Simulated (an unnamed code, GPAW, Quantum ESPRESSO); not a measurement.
# Bands by layer and vacuum level of monolayer ZrSeS, part 3 of 9

Aim: the bands that angle-resolved photoemission would see on monolayer ZrSeS, and the vacuum level.

unnamed code, Quantum ESPRESSO 7.5 and GPAW 26.7.0; DFT, LDA, plane-wave PAW, default files, scalar-relativistic (the session's first sound run).

So far, gap on the k-mesh (eV): step 2 (the crystal that the slab is cut from) 0.587.

### Step 4. Bands by layer (continued)

A(k,E), bottom over k along the path and E. Zero: valence-band maximum.

Ten even steps from '0' (0.00 eV⁻¹) to '9' (1.16 eV⁻¹), each cell a mean:
```
111212343321112211110000001111
000000001000000011000000000000
000000100000000000000000000000
221110112110001122221000001122
001112211112221111000000000000
001111122221012110000000001100
000000000011111111111111110000
000000000001110000000000000000
000000011138984111000000000000
000013445894248986531111000000
012442244533333423578988743110
864335434100000141011223366568
567753331000000014211222246865
112233321111111112454344422221
653344322211111222233333333356
233221112221112221111000001232
000000000000000000001221222100
000000000000000000000000000000
000000000000000000000000000000
000000000000000000000000000000
000000000000000000000000000000
000000000000000000000000000000
```
Columns: k along the path (Å⁻¹) from 0 to 2.64; rows upwards: E (eV) from -7.28 to 4.52.

Peaks of A(k,E) at the labelled points: for each region the eleven nearest the zero at most, each over 6 % of that point's highest, and the highest may be left out; weight and spread sum the levels within three half widths or 0.3 eV, so near peaks share levels. Peaks of the spectral function, the first 40 of 76 rows:

```csv
point,weight on,E (eV),A (1/eV),weight near the peak,rms spread of levels (eV)
K,total,-3.42,4.636,3,0.125
K,total,-1.88,4.806,3,0.102
K,total,1.82,2.276,1,0
K,total,2.56,2.604,2,0.166
K,total,2.86,2.563,2,0.166
K,top,-3.66,1.623,1.093,0.116
K,top,-2.04,1.246,0.814,0.118
K,top,1.82,0.358,0.159,0
K,top,2.56,0.297,0.245,0.164
K,top,2.88,0.347,0.245,0.164
K,middle,-3.4,0.815,0.518,0.129
K,middle,-1.9,1.083,0.641,0.087
K,middle,1.82,1.193,0.525,0
K,middle,2.56,1.46,1.111,0.166
K,middle,2.86,1.395,1.111,0.166
K,bottom,-3.4,1.458,0.715,0.041
K,bottom,-1.84,1.931,1.037,0.072
K,bottom,1.82,0.146,0.058,0
K,bottom,2.56,0.321,0.257,0.166
K,bottom,2.86,0.339,0.257,0.166
Γ,total,-3.98,2.229,1,0
Γ,total,-3.02,4.314,2,0
Γ,total,-1,2.274,1,0
Γ,total,0,4.387,2,0
Γ,total,1.2,4.376,2,0
Γ,total,2.22,2.26,1,0
Γ,top,-3.98,0.683,0.306,0
Γ,top,-3.02,1.433,0.666,0
Γ,top,-1,0.547,0.239,0
Γ,top,0,1.179,0.542,0
Γ,top,1.2,0.565,0.248,0
Γ,top,2.22,0.619,0.279,0
Γ,middle,-4,0.809,0.366,0
Γ,middle,-3.02,1.421,0.66,0
Γ,middle,-1,0.4,0.175,0
Γ,middle,0,0.367,0.149,0
Γ,middle,1.2,2.256,1.054,0
Γ,middle,2.22,0.605,0.259,0
Γ,bottom,-4,0.41,0.187,0
Γ,bottom,-3.02,0.417,0.188,0
```

The DOS has structure finer than the step of the table below, so its rows give means over 1 eV, whole bins alone (the curve runs from -29.1 to 5.44 eV). Peaks (eV: height): total -27.2: 20.7, -11.8: 8.11, -3.4: 5.41, 2.9: 6.34; S 3p -3.4: 2.12, -2.8: 2.73, -1.3: 1.16, -0.6: 0.967; Se 4p -3.4: 1.71, -2.4: 1.47, -1.3: 2.46, -0.6: 1.68; Zr 4d -2.8: 1.67, 1.5: 2.45, 2.9: 5.14, 4.5: 1.80; Se 4s -11.8: 3.58.

* holds the states left over by the projection beside any projected weight of its own. Table of DOS by E, zero at the valence-band maximum; means over each step; 7 of 9 lines; values in states/eV/cell:

```csv
E (eV),total,S 3p,Se 4p,Zr 4d,Se 4s,S 3s,Zr 5s
-28,0.00532,5.5e-5,4.8e-5,6.5e-6,2.3e-5,3.8e-5,9.1e-6
-27,5.99,0.0453,0.0376,0.00589,0.0112,0.0160,0.00681
-26,0,0,0,0,0,0,0
-25,0,0,0,0,0,0,0
-24,0,0,0,0,0,0,0
-23,0,0,0,0,0,0,0
-22,0,0,0,0,0,0,0
-21,0,0,0,0,0,0,0
-20,0,0,0,0,0,0,0
-19,0,0,0,0,0,0,0
-18,0,0,0,0,0,0,0
-17,0,0,0,0,0,0,0
-16,0,0,0,0,0,0,0
-15,0,0,0,0,0,0,0
-14,0,0,0,0,0,0,0
-13,0.283,0.00179,0.00200,0.00116,0.100,0.0869,0.0890
-12,3.57,0.0113,0.0153,0.325,1.51,1.48,0.185
-11,0.149,4.7e-4,6.7e-4,0.00591,0.0796,0.0585,0.00129
-10,0,0,0,0,0,0,0
-9,0,0,0,0,0,0,0
-8,0,0,0,0,0,0,0
-7,0,0,0,0,0,0,0
-6,0,0,0,0,0,0,0
-5,0.0945,0.0360,0.0220,0.0229,4.9e-4,5.4e-4,0.0117
-4,2.08,0.915,0.434,0.507,0.0299,0.0230,0.145
-3,4.09,1.82,1.01,1.06,0.0264,0.0314,0.0760
-2,2.49,0.757,1.09,0.516,0.0243,0.0354,0.0219
-1,2.92,0.857,1.66,0.300,0.0202,0.0102,0.0131
0,0.324,0.106,0.187,0.0234,0.00103,6.3e-4,0.00160
1,1.35,0.142,0.110,1.01,0.0106,0.00834,0.0255
2,1.88,0.179,0.234,1.39,0.00317,0.00188,0.0112
3,2.77,0.177,0.259,2.22,0.00294,0.00112,0.0452
4,1.19,0.186,0.139,0.626,0.0208,0.0396,0.00849
```

Simulated valence spectra by photon energy, shown to 13 eV, since a deeper line would dwarf them at some energies; the 100 % can be that line's tail at the edge; this run's widths, added to any smearing of the DOS itself: Gaussian 0.45 eV, Lorentzian 0.2 eV plus 0.03 an eV of depth. The intensity by binding energy, zero at the valence-band maximum; values in % of the maximum within 13 eV:

```csv
binding energy (eV),21.2 eV,40.8 eV,1486.7 eV,8047.8 eV
-1.0,1.30,1.29,1.27,0.600
-0.5,2.28,2.13,2.18,1.01
0.0,7.38,6.37,7.13,3.23
0.5,28.5,24.0,28.2,12.9
1.0,49.2,40.7,46.6,21.2
1.5,49.9,41.5,45.5,20.6
2.0,57.0,51.6,45.0,18.4
2.5,91.0,89.1,60.0,19.8
3.0,93.8,93.5,60.4,19.2
3.5,79.2,79.0,54.4,19.3
4.0,49.5,51.0,33.5,12.2
4.5,21.4,21.9,14.8,5.70
5.0,5.84,6.13,4.40,1.84
5.5,2.49,2.80,2.20,1.06
6.0,1.52,1.87,1.60,0.879
6.5,1.05,1.45,1.37,0.842
7.0,0.779,1.25,1.28,0.878
7.5,0.604,1.17,1.30,0.973
8.0,0.483,1.17,1.42,1.14
8.5,0.396,1.27,1.64,1.40
9.0,0.331,1.48,2.04,1.83
9.5,0.281,1.92,2.77,2.59
10.0,0.242,2.82,4.23,4.09
10.5,0.210,5.07,7.88,7.82
11.0,-,13.5,21.6,22.0
11.5,-,47.4,75.4,76.5
12.0,-,58.1,89.1,88.5
12.5,-,24.5,39.6,40.3
```

Maxima picked by a test of local sharpness, so broad peaks and shoulders can be missing; peaks within 0.45 eV of a curve's cut are left out. Valence peaks, by row:

```csv
photon energy (eV),binding energy (eV),height (% of the maximum within 13 eV),main shell,its share (%)
21.2,2.73,100,Zr 4d,58.54
21.2,1.23,55.09,Zr 4d,37.68
40.8,27.13,211.2,Zr 4p,99.37
40.8,11.83,64.66,S 3s,75.95
40.8,2.78,100,Zr 4d,50.76
40.8,1.23,45.21,S 3p,49.95
1487,27.13,294,Zr 4p,99.49
1487,11.78,100,S 3s,55.72
1487,2.73,62.57,Zr 4d,34.77
1487,1.23,51.71,Se 4p,61.44
8048,27.13,201,Zr 4p,99.51
8048,11.78,100,Se 4s,62.73
8048,3.28,20.67,Se 4p,56.28
8048,2.38,20.02,Se 4p,61.95
8048,1.23,23.62,Se 4p,80.77
```

From the valence-band maximum. Table of planar mean, electrostatic potential by z:

z (Å), planar mean, electrostatic potential (eV) and a bar from the least value:
```
        0        6.1 ##############################
        1        6.2 ##############################
        2        6.2 ##############################
        3        6.2 ##############################
        4        6.2 ##############################
        5        6.2 ##############################
        6        5.8 #############################
        7       -0.2 ####################
        8       -3.8 ##############
        9      -12.2 
       10       -6.7 #########
       11       -0.4 ###################
       12        5.8 #############################
       13        6.1 ##############################
       14        6.1 ##############################
       15        6.1 ##############################
       16        6.1 ##############################
       17        6.1 ##############################
```

The intensity has structure finer than the step of the table below, so its rows give means over 1 eV, whole bins alone (the curve runs from -29.1 to 1.44 eV). Peaks (eV: height): S K-beta -3.0: 99.9; S K-beta, E along x -3.0: 105; S K-beta, E along y -3.0: 105; S K-beta, E along z -2.5: 94.7; S L2,3 -11.9: 99.7.

Shapes are the site's partial DOS without matrix elements, which overweights lines from ligand s bands. The intensity by emission energy less the core level's binding energy, zero at the valence-band maximum; means over each step; 7 of 11 lines; values in % of the unpolarised maximum:

```csv
emission energy less the core level's binding energy (eV),S K-beta,"S K-beta, E along x","S K-beta, E along y","S K-beta, E along z","S L2,3",Zr L-beta2,Se K-beta valence
-28,0.765,0.814,0.814,0.669,0.382,0.432,1.09
-27,1.25,1.36,1.36,1.01,0.710,0.517,1.29
-26,0.593,0.657,0.657,0.463,0.243,0.452,1.06
-25,0.245,0.266,0.266,0.204,0.106,0.404,0.796
-24,0.160,0.169,0.169,0.141,0.0893,0.410,0.676
-23,0.134,0.140,0.140,0.123,0.0928,0.444,0.644
-22,0.128,0.132,0.132,0.120,0.105,0.496,0.655
-21,0.131,0.134,0.134,0.125,0.126,0.566,0.693
-20,0.139,0.141,0.141,0.134,0.156,0.660,0.752
-19,0.152,0.154,0.154,0.147,0.202,0.787,0.831
-18,0.169,0.171,0.171,0.165,0.273,0.967,0.932
-17,0.192,0.194,0.194,0.189,0.392,1.24,1.06
-16,0.223,0.224,0.224,0.222,0.616,1.68,1.23
-15,0.267,0.264,0.264,0.273,1.13,2.52,1.45
-14,0.344,0.327,0.327,0.378,2.97,4.47,1.78
-13,0.555,0.469,0.469,0.727,19.7,9.87,2.26
-12,0.838,0.685,0.685,1.14,82.5,17.5,2.79
-11,0.739,0.681,0.681,0.854,33.4,13.2,3.22
-10,0.764,0.773,0.773,0.747,3.72,6.94,3.84
-9,1.00,1.04,1.04,0.932,1.31,5.23,4.94
-8,1.45,1.53,1.53,1.31,0.696,5.69,6.81
-7,2.37,2.52,2.52,2.05,0.441,7.94,10.1
-6,4.83,5.31,5.31,3.88,0.322,14.0,16.8
-5,17.3,20.1,20.1,11.8,0.466,31.7,31.2
-4,60.9,66.7,66.7,49.1,2.27,68.9,56.6
-3,95.8,99.7,99.7,87.9,2.98,96.9,82.8
-2,69.1,62.8,62.8,81.7,2.90,79.9,97.7
-1,48.1,43.3,43.3,57.9,1.13,47.5,90.8
0,19.0,16.4,16.4,24.1,0.221,22.6,57.3
```

Sums over each group's atoms; left-over states aren't shared out by site. Site centres, by row:

```csv
group,element,shell,occupied states,centre of occupied part (eV),centre up to the window's top (eV)
layer 1,S,3s,1.74,-11.49,-10.32
layer 1,S,3p,4.554,-2.874,-1.659
layer 2,Zr,5s,0.5512,-8.171,-5.749
layer 2,Zr,4p,5.876,-27.12,-27.12
layer 2,Zr,4d,2.771,-3.884,0.9402
layer 3,Se,4s,1.806,-11.44,-10.63
layer 3,Se,4p,4.452,-2.277,-1.089
```

Window up to 5.4 eV. Shell moments, by row:

```csv
element,shell,occupied states an atom,centre of occupied part (eV),rms width of occupied part (eV),centre up to the window's top (eV),rms width up to the window's top (eV)
S,3s,1.74,-11.49,2.648,-10.32,4.901
S,3p,4.554,-2.874,2.701,-1.659,3.542
Zr,5s,0.5512,-8.171,4.924,-5.749,6.475
Zr,4p,5.876,-27.12,0.1033,-27.12,0.1033
Zr,5p*,0.2468,-4.064,3.772,2.047,4.215
Zr,4d,2.771,-3.884,3.263,0.9402,3.763
Se,4s,1.806,-11.44,2.497,-10.63,4.259
Se,4p,4.452,-2.277,2.613,-1.089,3.351
```

Shapes are the site's partial DOS without matrix elements, which overweights lines from ligand s bands. Emission peaks, by row:

```csv
line,energy (eV),height (%)
S K-beta,-2.93,100
"S K-beta, E along x",-2.98,105.4
"S K-beta, E along y",-2.98,105.4
"S K-beta, E along z",-2.48,94.7
"S L2,3",-11.83,100
Zr L-beta2,-11.83,18.66
Zr L-beta2,-2.88,100
Se K-beta valence,-1.68,100
"Se K-beta valence, E along x",-1.83,98.23
"Se K-beta valence, E along y",-1.83,98.23
"Se K-beta valence, E along z",-1.38,105.4
Se L3-N1,-11.83,100
```

The spectra weight each projected shell by its atomic cross section (Dirac–Hartree–Slater) and angular factor, for unpolarised light with the analyser at 54.7° from the beam. Broadening, on top of any smearing of the DOS itself: a Gaussian of 0.45 eV and a Lorentzian of 0.2 eV plus 0.03 times the binding energy (full widths), Fermi edge at 300 K. Each atom is damped by exp[−depth/(λ cos θ)], θ = 75° from the normal, λ from the universal curve. Curves are cut 10 eV under the photon energy, above any shell that the free atom's threshold puts out of reach, or at the lower edge of the window: 10.7 eV at 21.2 eV, 29.1 eV at 40.8 eV, 29.1 eV at 1486.7 eV and 29.1 eV at 8047.8 eV. A star in tables and legends marks shells that hold the states left over by the projection (0.6 % of the filled ones), a stand-in for orbitals that the files don't project on. Dipole terms alone, which is rough above 3 keV; no background, satellites or final-state effects.

Share of each shell in the spectrum's area (%), by photon energy:

```csv
shell,21.2 eV,40.8 eV,1486.7 eV,8047.8 eV
S 3s,0.0,10.4,9.8,9.2
S 3p,30.3,17.7,6.7,1.4
Zr 4p,0.0,50.4,58.8,60.5
Zr 4d,50.9,19.6,7.1,1.3
Se 4s,0.0,0.3,6.6,16.8
Se 4p,18.6,1.5,10.4,9.4
```

Regions along c: top from 10.1 to 14.4 Å, middle from 8.4 to 9.6 Å, bottom from 3.5 to 7.9 Å.

States with weight above 0.08 nearest the zero at K of the zone, within the window kept, -4.6 to 4.5 eV (levels that the program groups as degenerate share a row):

```csv
E (eV),"weight, total","weight, top","weight, middle","weight, bottom"
-3.67,1.00,0.60,0.16,0.01
-3.45,1.00,0.43,0.11,0.25
-3.38,1.00,0.06,0.24,0.46
-2.05,1.00,0.47,0.24,0.10
-1.89,1.00,0.03,0.35,0.47
-1.80,1.00,0.31,0.05,0.47
1.82,1.00,0.16,0.53,0.06
2.55,1.00,0.11,0.57,0.12
2.88,1.00,0.14,0.54,0.13
```

States with weight above 0.08 nearest the zero at Γ of the zone, within the window kept, -4.6 to 4.5 eV (levels that the program groups as degenerate share a row):

```csv
E (eV),"weight, total","weight, top","weight, middle","weight, bottom"
-3.99,1.00,0.31,0.37,0.19
-3.01,2.00,0.67,0.66,0.19
-1.00,1.00,0.24,0.17,0.35
0.00,2.00,0.54,0.15,0.93
1.21,2.00,0.25,1.05,0.11
2.23,1.00,0.28,0.26,0.20
```

States with weight above 0.08 nearest the zero at M of the zone, within the window kept, -4.6 to 4.5 eV (levels that the program groups as degenerate share a row):

```csv
E (eV),"weight, total","weight, top","weight, middle","weight, bottom"
-4.56,1.00,0.35,0.22,0.21
-3.04,1.00,0.34,0.15,0.34
-2.73,1.00,0.45,0.18,0.11
-2.43,1.00,0.32,0.28,0.23
-1.33,1.00,0.22,0.22,0.40
-1.07,1.00,0.19,0.13,0.47
0.85,1.00,0.28,0.32,0.15
2.76,1.00,0.04,0.79,0.01
2.98,1.00,0.08,0.65,0.03
```

The largest force component on a free atom is 0.107 eV/Å. The relaxation held a dispersion term that this run leaves out, so the two needn't agree; the term doesn't enter the levels.

Measured cost: 6.3 s on 4 threads of Intel Xeon Platinum 8488C (Sapphire Rapids), shared host (unnamed code, SCF, states at listed k-points, fields at the nuclei and DOS, LDA, ZrSeS, 3 atoms, k-mesh 12×12×1, cutoff 420 eV).

(Continued in part 4 of 9.)

[Logs are printed without paths, hosts, clocks, repeated set-up lines and the standing remarks that a program may print on its own settings, such as how far it seeks lower states.]

[Hosts, paths, dates, database ids (printed as entryN), source tags and the programs' standing remarks are cut or masked in the printed files.]

[Maps of the electrostatic potential energy from the unnamed code leave out the sawtooth potential of an applied field or a dipole correction, so their vacuum need not be flat; work functions include it.]
